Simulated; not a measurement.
# How NaF (Villiaumite, Fm-3m) expands on warming, part 2 of 4

Wanted: α(T), C_P(T) and B(T) of NaF (Villiaumite) in the quasi-harmonic approximation.

Experimental results on record:
- volume expansion coefficient 95.1 1e-6/K and heat capacity C_P per formula unit 46.9 J/mol/K near room temperature (given in “High-Throughput Prediction of Finite-Temperature Properties using the Quasi-Harmonic Approximation”, 2016, arXiv:1603.06924)
- volume expansion coefficient 102.6 1e-6/K near room temperature (given in “Descriptors for thermal expansion in solids”, 2017, arXiv:1701.03966)

DFT PBEsol, scalar-relativistic, plane waves, PAW.

So far. Step 2 (Probe on a coarse mesh): The start is under -0.34 GPa at this level and looks like an insulator or semiconductor on this mesh.

### Step 4. Tight relaxation

The relaxation is repeated with tighter thresholds on force and stress, since phonons are sensitive to what is left; a change of mesh or smearing in the input moves the cell too.

input.yaml reads:

```yaml
crystal:
  lattice:
    - [0.0, 2.3151008829, 2.3151008829]
    - [2.3151008829, 0.0, 2.3151008829]
    - [2.3151008829, 2.3151008829, 0.0]
  atoms:
    - { symbol: Na, position: [0.0, 0.0, 0.0] }
    - { symbol: F, position: [0.5, 0.5, 0.5] }
kpoints:
  mp_grid: { grid: [8, 8, 8] }
hamiltonian:
  xc: pbesol
scf:
  occupations: { method: fixed }
  lower_state_search: "off"
output:
  forces: true
  stress: true
  eigenvalues: true
  write_density: true
  write_potential: true
  elf: true
  volumetric_format: npy
relax:
  adjacent_minimum: "off"
  f_tol: 0.001
  max_steps: 60
  cell: { stress_tol: 0.01 }
```

Run with:

```
$ dft run input.yaml --threads 8 --pin off --max-ram 16384MiB --backend cpu --events-out ev --progress --plain --runs-dir out
```

Numbers of over 12 decimals in the logs are rounded to 6 here.

Log:

```text
[...]
Crystal: 2 atoms, lattice volume = 24.816 Å³
Basis set: ecut = 420 eV, 531 PW (Γ), exchange–correlation on 48×48×48 points (8 copies of the dense FFT grid, shifted against one another)
Bands: 12, of which v1, the nominal top of the filled ones, is band 8 counted from 1 (7 counted from 0)
Symmetry: 48 space group operations
[...]
k-points: 29 of 512
[...]
SCF iter   1: F=—  HF=-2278.929682 eV  |F-HF|=—  |Δ(HF+E_count)|=         —  Δρ=1.16e-2  dr2=2.02e-2  ethr=1.77e-3  ⟨swp⟩=4.6  Hψ=1693  notcnv=0  defer=54
[...]
SCF iter   6: F=-2278.922375 eV  HF=-2278.922375 eV  |F-HF|=5.30e-9  |Δ(HF+E_count)|=   8.02e-8  Δρ=6.92e-6  dr2=8.19e-9  ethr=6.25e-10  ⟨swp⟩=7.2  Hψ=2352  notcnv=0
SCF 1 converged in 6 iterations: F = -2278.922375 eV  dr2 = 8.19e-9
[...]
relax step   1: F+E_penalty+E_count = -2278.92237498 eV  Δ(F+E_penalty+E_count) = +0.000e0 eV  max|allowed force component| = 2.125e-29 eV/Å  Δτ_max = 0.0000 Å  P = -0.036 GPa  Ω = 24.816 Å³  (6 SCF iters, dr2 threshold 1.00e-7 eV, accepted)
Crystal: 2 atoms, lattice volume = 24.810 Å³
[...]
SCF iter   3: F=-2278.922396 eV  HF=-2278.922396 eV  |F-HF|=1.70e-9  |Δ(HF+E_count)|=   5.78e-9  Δρ=4.09e-6  dr2=3.04e-9  ethr=1.99e-11  ⟨swp⟩=7.0  Hψ=1987  notcnv=0
SCF 2 converged in 3 iterations: F = -2278.922396 eV  dr2 = 3.04e-9
relax step   2: F+E_penalty+E_count = -2278.92239584 eV  Δ(F+E_penalty+E_count) = -2.085e-5 eV  max|allowed force component| = 5.719e-30 eV/Å  Δτ_max = 0.0000 Å  P = -0.022 GPa  Ω = 24.810 Å³  energy of the carried Pulay correction = +1.971e-5 eV  (3 SCF iters, dr2 threshold 3.18e-9 eV, accepted)
Crystal: 2 atoms, lattice volume = 24.800 Å³
[...]
SCF iter   4: F=-2278.922428 eV  HF=-2278.922428 eV  |F-HF|=2.36e-10  |Δ(HF+E_count)|=   1.68e-9  Δρ=2.48e-6  dr2=7.42e-10  ethr=7.59e-12  ⟨swp⟩=5.7  Hψ=2113  notcnv=0
SCF 3 converged in 4 iterations: F = -2278.922428 eV  dr2 = 7.42e-10
relax step   3: F+E_penalty+E_count = -2278.92242839 eV  Δ(F+E_penalty+E_count) = -3.256e-5 eV  max|allowed force component| = 4.766e-29 eV/Å  Δτ_max = 0.0000 Å  P = +0.000 GPa  Ω = 24.800 Å³  energy of the carried Pulay correction = +5.157e-5 eV  (4 SCF iters, dr2 threshold 1.21e-9 eV, accepted)
[...]
SCF iter   8: F=-2278.922428 eV  HF=-2278.922428 eV  |F-HF|=4.55e-13  |Δ(HF+E_count)|=    0.00e0  Δρ=6.15e-8  dr2=5.20e-13  ethr=1.00e-12  ⟨swp⟩=6.7  Hψ=1624  notcnv=0
SCF 4 converged in 8 iterations: F = -2278.922428 eV  dr2 = 5.20e-13
relax step   4: F+E_penalty+E_count = -2278.92242839 eV  Δ(F+E_penalty+E_count) = -3.147e-10 eV  max|allowed force component| = 5.141e-29 eV/Å  Δτ_max = 0.0000 Å  P = -0.004 GPa  Ω = 24.800 Å³  stress off target by 3.58e-3 GPa  SCF on the basis re-selected at this cell (its energy is not comparable with the rows above)  (8 SCF iters)
basis re-selected at this cell: Δ(F+E_penalty+E_count) = -3.147e-10 eV, ΔP = -0.004 GPa vs the last step (what re-selecting the basis moved, of the pressure what is left beyond the Pulay correction that the steps carried, after the strain that the cell walked since its last selection, with what the two solves' SCF thresholds leave and, on support functions, any second-order correction that the steps lacked; it is no  [...]
SCF converged after 8 iterations
Free energy (F): -2278.922428 eV
[...]
Internal energy: -2278.922428 eV  (E = F + TS)
E sigma→0 (E₀):  -2278.922428 eV
Fermi energy:    0.949744 eV
[...]
--- Stress (GPa, compression-positive) ---
       -0.003584      -0.000000      -0.000000
       -0.000000      -0.003584      -0.000000
       -0.000000       0.000000      -0.003584
  P = ⅓ Tr σ = -0.0036 GPa (-0.036 kbar)
--- Band table (eV; the first three rows and the last of 29) ---
  k-point 0: bands = [... 4 lower, -17.8125, 0.9497, 0.9497, 0.9497, 7.1479, 19.8042, 19.8042, 19.8042]
  k-point 1: bands = [... 4 lower, -17.6043, 0.6480, 0.9114, 0.9114, 7.6980, 18.0322, 20.0452, 20.0452]
  k-point 2: bands = [... 4 lower, -17.3296, 0.0360, 0.8195, 0.8195, 9.0182, 15.9429, 20.5813, 20.5813]
  k-point 28: bands = [... 4 lower, -17.3675, 0.0591, 0.0591, 0.3693, 14.0096, 14.0096, 16.1365, 17.7651]
--- Relaxed structure (3 steps of the walk, 3 accepted, 1 SCFs on fresh bases) ---
[...]
cell:  # Å, volume = 24.8001 Å³
    - [0, 2.314591, 2.314591]
    - [2.314591, 0, 2.314591]
    - [2.314591, 2.314591, 0]
  atoms:
    - { symbol: Na, position: [0, 0, 0] }
    - { symbol: F, position: [0.500000, 0.500000, 0.500000] }
```

It took 0.72 s on 8 threads of Arm Neoverse V2, shared host; peak memory 0.28 GiB.

Little changed from the start: no atom moved by 0.005 Å and no cell edge by 0.1 %.

This step gave:

* pressure: -0.003584 GPa
* gap on the k-mesh: 6.198 eV
* volume per atom: 12.40 Å³/atom

Electrostatic potential energy in the ac plane of the conventional cell at fractional y = 0.000, with atoms of Na and F within 0.2 Å of it. With pseudopotentials it is smooth inside the atoms' cores, unlike the true potential.

Ten even steps from '_' (-61 eV) to '@' (8 eV), each cell a mean:
```
__--%%@@@@##----==@@@@@@**..
++##@@@@@@@@##**%%@@@@@@%%**
@@@@@@@@@@@@@@@@@@@@@@@@@@@@
@@@@@@@@@@@@@@@@@@@@@@@@@@@@
%%@@@@@@@@@@%%%%%%@@@@@@@@@@
==**@@@@@@##--::++%%@@@@%%==
--==%%@@@@++____::%%@@@@**--
--==@@@@@@**..__--%%@@@@##--
**%%@@@@@@%%**++##@@@@@@@@##
@@@@@@@@@@@@@@@@@@@@@@@@@@@@
@@@@@@@@@@@@@@@@@@@@@@@@@@@@
%%%%@@@@@@@@@@%%@@@@@@@@@@%%
::++%%@@@@%%====**@@@@@@##--
__::%%@@@@**----==%%@@@@++__
```
Columns run along a (4.6 Å; values clipped at the 3rd and 97th percentile), rows up along c (4.6 Å), edges of the conventional cell, whose origin can differ from the input's. Atoms in or near the plane, at fractional coordinates: Na at (0.00, 0.00), Na at (0.50, 0.50), F at (0.50, 0.00), F at (0.00, 0.50).

ELF in the ac plane of the conventional cell at fractional y = 0.000, with atoms of Na and F within 0.2 Å of it. It is the smooth field of the valence electrons, not physical close to the nuclei.

Ten even steps from '0' (0.01) to '9' (0.80), each cell a mean:
```
57306998992166
65105899972036
10002566530001
32100000000022
98510134200379
99820576620599
69931653640698
89921665730699
99720366510589
65300011000256
00000223210000
42003799851013
66205999982057
36406986993165
```
Columns run along a (4.6 Å), rows up along c (4.6 Å), edges of the conventional cell, whose origin can differ from the input's. Atoms in or near the plane, at fractional coordinates: Na at (0.00, 0.00), Na at (0.50, 0.50), F at (0.50, 0.00), F at (0.00, 0.50).

Valence density in the ac plane of the conventional cell at fractional y = 0.000, with atoms of Na and F within 0.2 Å of it. It is the smooth field of the valence electrons, not physical close to the nuclei.

Values in e/Å³, 14 rows by 14 columns, each cell a mean:
```
14  6  1  0  0  2  7  9  4  1  0  0  2 11
 3  1  0  0  0  1  2  2  1  0  0  0  0  2
 0  0  0  0  0  0  0  0  0  0  0  0  0  0
 0  0  0  0  0  0  0  0  0  0  0  0  0  0
 1  1  0  0  0  0  1  1  0  0  0  0  0  1
 5  2  1  0  0  1  6  8  3  0  0  0  1  4
12  5  1  0  0  3 14 18  8  1  0  0  2  9
 9  4  1  0  0  2 11 14  6  1  0  0  2  7
 2  1  0  0  0  0  2  3  1  0  0  0  1  2
 0  0  0  0  0  0  0  0  0  0  0  0  0  0
 0  0  0  0  0  0  0  0  0  0  0  0  0  0
 1  0  0  0  0  0  1  1  1  0  0  0  0  1
 8  3  0  0  0  1  4  5  2  1  0  0  1  6
18  8  1  0  0  2  9 12  5  1  0  0  3 14
```
Columns run along a (4.6 Å), rows up along c (4.6 Å), edges of the conventional cell, whose origin can differ from the input's. Atoms in or near the plane, at fractional coordinates: Na at (0.00, 0.00), Na at (0.50, 0.50), F at (0.50, 0.00), F at (0.00, 0.50).

The residual pressure is -0.0036 GPa, small enough for phonons.

### Step 5. A new level, relaxed again

The functional, the potentials or the cutoff change, so the crystal is relaxed again at the new setting.

input.yaml, the sections that differ from step 4:

```yaml
crystal:
  lattice:
    - [0.0, 2.3145906449, 2.3145906449]
    - [2.3145906449, 0.0, 2.3145906449]
    - [2.3145906449, 2.3145906449, 0.0]
  atoms:
    - { symbol: Na, position: [0.0, 0.0, 0.0] }
    - { symbol: F, position: [0.5, 0.5, 0.5] }
output:
  forces: true
  stress: true
  eigenvalues: true
basis:
  ecutwfc: 550.0
# kpoints, hamiltonian, scf, relax: as in step 4
```

Log:

```text
[...]
Crystal: 2 atoms, lattice volume = 24.800 Å³
Basis set: ecut = 550 eV, 725 PW (Γ), exchange–correlation on 54×54×54 points (8 copies of the dense FFT grid, shifted against one another)
Bands: 12, of which v1, the nominal top of the filled ones, is band 8 counted from 1 (7 counted from 0)
Symmetry: 48 space group operations
[...]
k-points: 29 of 512
[...]
k-point 28: bands = [... 4 lower, -17.3669, 0.0599, 0.0599, 0.3702, 14.0102, 14.0102, 16.1358, 17.7640]
--- Relaxed structure (1 steps of the walk, 1 accepted, 1 SCFs on fresh bases) ---
[...]
cell:  # Å, volume = 24.8001 Å³
    - [0.0, 2.3145906449, 2.3145906449]
    - [2.3145906449, 0.0, 2.3145906449]
    - [2.3145906449, 2.3145906449, 0.0]
  atoms:
    - { symbol: Na, position: [0.0, 0.0, 0.0] }
    - { symbol: F, position: [0.500000, 0.500000, 0.500000] }
[key lines of the parts left out:]
SCF converged after 5 iterations
Free energy (F): -2278.927689 eV
Fermi energy:    0.951373 eV
P = ⅓ Tr σ = -0.0065 GPa (-0.065 kbar)
```

The job ended after 0.49 s (8 threads; peak memory 0.29 GiB; 2.2 s of CPU time).

Little changed from the start: no atom moved by 0.005 Å and no cell edge by 0.1 %.

This step gave:

```
pressure          : -0.006509 GPa
gap on the k-mesh : 6.197 eV
```

The residual pressure is -0.0065 GPa, small enough for phonons.

(Continued in part 3 of 4.)

[Logs are printed without paths, hosts, clocks, repeated set-up lines and the standing remarks that a program may print on its own settings, such as how far it seeks lower states.]

[Hosts, paths, dates, database ids (printed as entryN), source tags and the programs' standing remarks are cut or masked in the printed files.]

[A step with changed settings may run another functional than the one named; its input shows which.]
